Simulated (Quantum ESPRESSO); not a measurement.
## GaN: pressure against volume, fitted and tested on a withheld row

System: GaN, 1 Ga and 1 N in the cell, space group F-43m. From the study “GaN (F-43m): a worked LO-TO splitting”.

Method: DFT LDA, scalar-relativistic, plane waves, PseudoDojo norm-conserving pseudopotentials (Quantum ESPRESSO 7.5). Settings shared by all rows: cutoff 92 Ry, 12×12×12 k-mesh, fixed occupations, SCF threshold 1.00e-12 Ry.

Each row is one run; the cell is scaled evenly and the fractional positions agree within 0.0002.

Computed values, one withheld (times on 4 MPI ranks of Intel Xeon Platinum 8375C at 2.90GHz (Ice Lake), shared host):

```
volume (Å³/atom)  pressure (GPa)   time
          10.374           14.39  8.4 s
          10.705            6.63   12 s
          11.036               ?   14 s
          11.367           -5.59   15 s
          11.698          -10.37   12 s
```

**Question.** What pressure should the row at volume = 11.036 Å³/atom hold? Fit a suitable law to the other rows.

**Law.** The bulk modulus is B = −dP/d ln V, and it changes with volume, so the pressure is fitted as a parabola in u = ln(V/11.036). In symbols, P = c0 + c1 u + c2 u², with pressure in GPa.

**Fit.** Least squares on 4 rows gives c0 = 0.023314, c1 = -204.265 and c2 = 448.577.

```csv
volume (Å³/atom),u,computed,fit,computed − fit
10.374,-0.06186,14.39,14.376,0.014
10.705,-0.030452,6.63,6.660,-0.030
11.367,0.029552,-5.59,-5.621,0.031
11.698,0.058255,-10.37,-10.354,-0.016
```

At V = 11.036, where u = 0, the slope gives B = −dP/d ln V = 204 GPa. The fit crosses zero pressure at u = 1.1e-4, V = 11.04 Å³/atom.

**Prediction.** At volume = 11.036 Å³/atom, u = 0, so the law predicts 0.023 GPa. The computed value is 0.03 GPa, within one unit of its last digit of the prediction. The row lies between fitted rows, so this is an interpolation.

[Host names and launcher messages were left out of these logs when they were recorded.]

[Logs are printed without paths, hosts, clocks, repeated set-up lines and the standing remarks that a program may print on its own settings, such as how far it seeks lower states.]

[Hosts, paths, dates, database ids (printed as entryN), source tags and the programs' standing remarks are cut or masked in the printed files.]
